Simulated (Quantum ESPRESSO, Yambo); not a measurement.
# FeS2 (Marcasite): G0W0 with Yambo, start to end, part 3 of 3

Wanted: ground state, empty states, screening and self-energy for FeS2 (Marcasite).

Quantum ESPRESSO 7.5 and Yambo 5.3.0; PBE and many-body steps on it, plane waves. Known limits of the many-body steps: not at the basis limit; no spin polarisation; d states lean on the start; coarse k mesh.

So far. Step 3 (Bands along the symmetry lines): The gap is 0.787 eV, −0.050 eV from the run before at this level. Step 4 (Empty states on the mesh, 4×2×4 mesh, 364 bands): On this mesh the gap is 0.829 eV.

The database entry behind the starting cell differs from later determinations by our own check (an axis about 0.6 % short against later determinations), so it need not match the best structure at ambient conditions.

## 6. Screening and self-energy, 4×2×4 mesh, 364 bands, screening to 204.1 eV

Now the one-shot GW correction: screening in the RPA, then the self-energy of the levels asked for.

This step: G0W0 on PBE, plane waves, norm-conserving pseudopotentials.

gw3.in

```
HF_and_locXC
gw0
dyson
ppa
em1d
rim_cut
RandQpts= 1000000
RandGvec= 1 RL
EXXRLvcs= 82 Ry
VXCRLvcs= 328 Ry
Chimod= "HARTREE"
% BndsRnXp
 1 | 364 |
%
NGsBlkXp= 15 Ry
% LongDrXp
 1 | 1 | 1 |
%
% GbndRnge
 1 | 364 |
%
DysSolver= "n"
ExtendOut
PPAPntXp= 27.21138 eV
% QPkrange
 8 | 8 | 27 | 30 |
 6 | 6 | 27 | 30 |
 1 | 1 | 27 | 30 |
%
```

The run is started by

```sh
$ OMP_NUM_THREADS=1 mpirun -n 4 yambo -F gw3.in -J gw3 -C gw3 > gw3.log
```

Log:

```text
 Yambo, version 5.3.0

 [02] CORE Variables Setup
 =========================

  [... cell, symmetries and grids as in the set-up ...]

  [02.05] Energies & Occupations
  ==============================

  [X] === General ===
  [X] Electronic Temperature                        :  0.000000  0.000000 [eV K]
  [X] Bosonic    Temperature                        :  0.000000  0.000000 [eV K]
  [X] Finite Temperature mode                       : no
  [X] El. density                                   :  0.69436E+24 [cm-3]
  [X] Fermi Level                                   :  12.73885 [eV]

  [X] === Gaps and Widths ===
  [X] Conduction Band Min                           :  0.828547 [eV]
  [X] Valence Band Max                              :  0.000000 [eV]
  [X] Filled Bands                                  :  28
  [X] Empty Bands                                   :    29   364
  [X] Direct Gap                                    :  1.171307 [eV]
  [X] Direct Gap localized at k                     :   6
  [X] Indirect Gap                                  :  0.828547 [eV]
  [X] Indirect Gap between kpts                     :   8   6
  [X] Last valence band width                       :  0.925234 [eV]
  [X] 1st conduction band width                     :  0.947486 [eV]

 [03] Transferred momenta grid and indexing
 ==========================================

 IBZ Q-points                                      :  18
 BZ  Q-points                                      :   32

 K/Q-points units:
 rlu = crystal or reduced units; cc = cartesian coordinates; iku = interal k-units

 Q [ 1]         [rlu]:  0.000000  0.000000  0.000000
 Q [ 2]         [rlu]:  0.000000  0.000000  0.250000
 Q [ 3]         [rlu]:  0.000000  0.000000 -0.500000
 Q [ 4]         [rlu]:  0.000000 -0.500000  0.000000
 Q [ 5]         [rlu]:  0.000000 -0.500000  0.250000
 Q [ 6]         [rlu]:  0.000000 -0.500000 -0.500000
 Q [ 7]         [rlu]:  0.250000  0.000000  0.000000
 Q [ 8]         [rlu]:  0.250000  0.000000  0.250000
 Q [ 9]         [rlu]:  0.250000  0.000000 -0.500000
 Q [10]         [rlu]:  0.250000 -0.500000  0.000000
     [... 6 further rows ...]
 Q [17]         [rlu]: -0.500000 -0.500000  0.250000
 Q [18]         [rlu]: -0.500000 -0.500000 -0.500000

 [04] Coloumb potential Random Integration (RIM)
 ===============================================

  [04.01] RIM initialization
  ==========================

  * Diagonal components only detected *

  8 x (sBL volume)        :  0.113941 [a.u.]
  sBZ random points       :  1000000
  Points outside the sBZ  :   7992674
  RL volume               :  0.455765 [a.u.]
  Integrated volume       :  0.456183 [a.u.]

  [04.02] RIM integrals
  =====================

  Gamma point sphere radius             :  0.087938 [a.u.]
  Points outside the sphere             :   799957
  [Int_sBZ(q=0) 1/q^2]*(Vol_sBZ)^(-1/3) =:  7.516099
                                 should be <:  7.795600

  Summary of Coulomb integrals for non-metallic bands |Q|[au] RIM/Bare

  Q [1] 0.100000E-4 0.964146 * Q [7] 0.187214 0.870156
  Q [2] 0.246656 1.041117 * Q [4] 0.308434 1.164716
  Q [8] 0.309658 1.012278 * Q [10] 0.360805 1.082167
  Q [13] 0.374428 0.969121 * Q [5] 0.394931 1.085846
  Q [11] 0.437058 1.051129 * Q [14] 0.448369 0.993112
  Q [16] 0.485106 1.017945 * Q [3] 0.493311 1.016749
  Q [9] 0.527641 1.011751 * Q [17] 0.544212 1.015843
  Q [6] 0.581797 1.024693 * Q [12] 0.611176 1.019169
  Q [15] 0.619316 1.004391 * Q [18] 0.691870 1.010305

 [05] Dipoles
 ============

  [05.01] Setup: observables and procedures
  =========================================

  [WARNING] [x,Vnl] slows the Dipoles computation. To neglect it rename the ns.kb_pp file

 [06] Dynamic Dielectric Matrix (PPA)
 ====================================

 [WR./gw3//ndb.pp]---------------------------------------------------------------
  Brillouin Zone Q/K grids (IBZ/BZ)                :   18   32   18   32
  RL vectors                                       :   8413 [WF]
  Coulomb cutoff potential                         : none
  Electronic Temperature                           :  0.000000 [K]
  Bosonic    Temperature                           :  0.000000 [K]
  PPA    diel. fun.  energies                      : Perdew, Burke & Ernzerhof(X)+Perdew, Burke & Ernzerhof(C)
  wavefunctions                                    : Perdew, Burke & Ernzerhof(X)+Perdew, Burke & Ernzerhof(C)
  Global Gauge                                     : length
  X matrix size                                    :   529
  X band range                                     :     1   364
  X e/h energy range                               : -1.000000 -1.000000 [eV]
  X Time ordering                                  : R
  X Hxc Kernel                                     : HARTREE
  X Drude frequency                                :  0.000000  0.000000
  X poles                                          :  100.0000 [o/o]
  RL vectors in the sum                            :   8413
  [r,Vnl] included                                 : yes
  Field direction                                  :  0.577350E-5  0.577350E-5  0.577350E-5
  BZ energy Double Grid                            : no
  BZ energy DbGd points                            : 0
  BZ Q point size factor                           : -1.000000
  X Optical Averaged directions                    : none

 [07] Local Exchange-Correlation + Non-Local Fock
 ================================================

 [VXC] Plane waves :   54623
 [EXS] Plane waves :   6815

 QP @ state[ 1 ] K range:  1  1
 QP @ state[ 1 ] b range:  27  30
 QP @ state[ 2 ] K range:   6   6
 QP @ state[ 2 ] b range:  27  30
 QP @ state[ 3 ] K range:   8   8
 QP @ state[ 3 ] b range:  27  30

 [xc] Functional : Perdew, Burke & Ernzerhof(X)+Perdew, Burke & Ernzerhof(C)
 [xc] LIBXC used to calculate xc functional
  PP Number of Atomic Species                      :  2
  NLCC RL compoments                               :   54623
  PP Number of Atomic Species                      :  2
  NLCC RL compoments                               :   54623

 [xc] E_xc :  -35.09860 [Ha]
      E_xc :  -70.19719 [Ry]

  Local XC kind (lXC) : Perdew, Burke & Ernzerhof(X)+Perdew, Burke & Ernzerhof(C)
  Non-Local XC kind (nlXC) : Hartree-Fock

  Corrections @ K [1] :  [eV]
 <27|nlXC|27> = -30.39595 -0.31591E-17 <27|lXC|27> = -26.40828  0.000000
 <28|nlXC|28> = -27.58984  0.11337E-16 <28|lXC|28> = -25.53873  0.000000
 <29|nlXC|29> = -9.678085 -0.17481E-17 <29|lXC|29> = -13.29749  0.000000
 <30|nlXC|30> = -22.27416 -0.23005E-17 <30|lXC|30> = -26.69402  0.000000

  Corrections @ K [6] :  [eV]
 <27|nlXC|27> = -32.52967  0.18609E-16 <27|lXC|27> = -27.10624  0.75527E-15
 <28|nlXC|28> = -32.52910 -0.14721E-16 <28|lXC|28> = -27.10644  0.000000
 <29|nlXC|29> = -21.24549 -0.30461E-17 <29|lXC|29> = -26.78230 -0.15105E-14
 <30|nlXC|30> = -21.24507 -0.30601E-17 <30|lXC|30> = -26.78220 -0.18882E-15

  Corrections @ K [8] :  [eV]
 <27|nlXC|27> = -29.17904  0.74079E-17 <27|lXC|27> = -24.87497  0.000000
 <28|nlXC|28> = -29.65248  0.21706E-17 <28|lXC|28> = -25.34800  0.000000
 <29|nlXC|29> = -17.87487  0.18515E-17 <29|lXC|29> = -23.79391 -0.75527E-15
 <30|nlXC|30> = -18.64312 -0.33978E-17 <30|lXC|30> = -23.72930  0.000000

 [08] Dyson equation: Newton solver
 ==================================

  [08.01] G0W0 (W PPA)
  ====================

  [  GW  ] Bands range     :     1   364
  [GW/PPA] G damping       :  0.100000 [eV]

  QP @ state[ 1 ] K range:  1  1
  QP @ state[ 1 ] b range:  27  30
  QP @ state[ 2 ] K range:   6   6
  QP @ state[ 2 ] b range:  27  30
  QP @ state[ 3 ] K range:   8   8
  QP @ state[ 3 ] b range:  27  30

   Sc/G bands                                       :     1   364
   Sc/G damping                                     :  0.100000 ev
   Sc bands terminator                              : no
   Sx RL components                                 :   6815

   QP @ state[ 1 ] K range                          :  1  1
   QP @ state[ 1 ] b range                          :  27  30
   QP @ state[ 2 ] K range                          :   6   6
   QP @ state[ 2 ] b range                          :  27  30
   QP @ state[ 3 ] K range                          :   8   8
   QP @ state[ 3 ] b range                          :  27  30
   GF energies kind                                 : Perdew, Burke & Ernzerhof(X)+Perdew, Burke & Ernzerhof(C)
   GF WF`s kind                                     : Perdew, Burke & Ernzerhof(X)+Perdew, Burke & Ernzerhof(C)
   Xs energies kind                                 : Perdew, Burke & Ernzerhof(X)+Perdew, Burke & Ernzerhof(C)
   Xs WF`s kind                                     : Perdew, Burke & Ernzerhof(X)+Perdew, Burke & Ernzerhof(C)

 [11] Game Over & Game summary
```

Hardware: 4 MPI ranks of Intel Xeon 6975P-C (Granite Rapids), shared host.

This step gave:

* G0W0 gap on the points computed: 0.3292 eV
* starting gap on the mesh: 0.8285 eV
* k of the valence top: 0.25, 0, 0.25
* k of the conduction bottom: 0, 0, 0
* least direct G0W0 gap on the computed points: 0.7438 eV
* Z at the valence top: 0.7211
* Z at the conduction bottom: 0.7837

The gap on the mesh goes from 0.83 eV to 0.33 eV, a correction of −0.50 eV.

Limits: finite bands, cutoff and mesh; no spin polarisation; d states lean on the start; coarse k mesh. v1 is the top filled band, c1 the lowest empty one. Levels before and after the correction, in eV, zero at the valence-band top of each column:

```
           conduction bottom  valence top
Kohn-Sham               0.83         0.00
     G0W0               0.33         0.00
```

```
                      level  energy (eV)
Kohn-Sham              Γ v2       -0.758
Kohn-Sham              Γ v1       -0.508
Kohn-Sham              Γ c1        1.150
Kohn-Sham              Γ c2        1.414
Kohn-Sham  (0.25 0 0.25) v2       -0.202
Kohn-Sham  (0.25 0 0.25) v1        0.000
Kohn-Sham  (0.25 0 0.25) c1        1.298
Kohn-Sham  (0.25 0 0.25) c2        1.657
     G0W0              Γ v2       -0.597
     G0W0              Γ v1       -0.415
     G0W0              Γ c1        0.329
     G0W0              Γ c2        1.751
     G0W0  (0.25 0 0.25) v2       -0.236
     G0W0  (0.25 0 0.25) v1        0.000
     G0W0  (0.25 0 0.25) c1        1.439
     G0W0  (0.25 0 0.25) c2        1.756
```

## 7. Where the time went

Times are wall times on the hardware named with each run, good to a factor of about two.

```
                          step     time  memory (GiB)
                  ground state     83 s           0.6
bands along the symmetry lines     34 s          0.37
      empty states on the mesh  2.5 min           1.1
```

## 8. Summary of results

| Item | Value |
| --- | --- |
| PBE gap | 0.79 eV, indirect |
| G0W0 gap on the mesh | 0.33 eV |
| G0W0 gap over the zone (rigid shift) | 0.29 eV |
| GW settings | 4×2×4 mesh, 364 bands, screening to 204.1 eV, Godby-Needs plasmon pole |
| known limits | not at the basis limit; no spin polarisation; d states lean on the start; coarse k mesh |

In words: G0W0 moves the gap on the mesh from 0.83 eV to 0.33 eV (−0.50 eV), with Z of 0.72 and 0.78 at the edges. The mesh misses the band edges by 0.04 eV in all; a rigid shift gives 0.29 eV for the zone. Only 3 of the mesh's irreducible points were corrected, so a valley elsewhere could overtake. The dearest step here is «screening and self-energy». Bands and cutoff are finite, so the gap is not at the basis limit. The miss can reach some tenths of an eV and take either sign; the mesh is an error of its own. In the G0W0 run levels were corrected at 3 k points alone, so a gap called «on the mesh» is the least over those, and an edge elsewhere would be missed. The 4×2×4 mesh is coarse for this cell, which bears on the long-range parts of exchange and screening. The runs have no spin polarisation. For a closed low-spin shell that is the natural state; where a d or f shell is open it is a constraint, and the gap is then not the crystal's own. With d states at the gap, one-shot GW leans hard on its start.

[Paths, hosts, dates, memory and timing lines, banners, echoed tables and standing remarks are left out of the program output.]

[Logs are printed without paths, hosts, clocks, repeated set-up lines and the standing remarks that a program may print on its own settings, such as how far it seeks lower states.]

[Runs of the session that timed out or met a known fault of the program may be left out.]

[Hosts, paths, dates, database ids (printed as entryN), source tags and the programs' standing remarks are cut or masked in the printed files.]
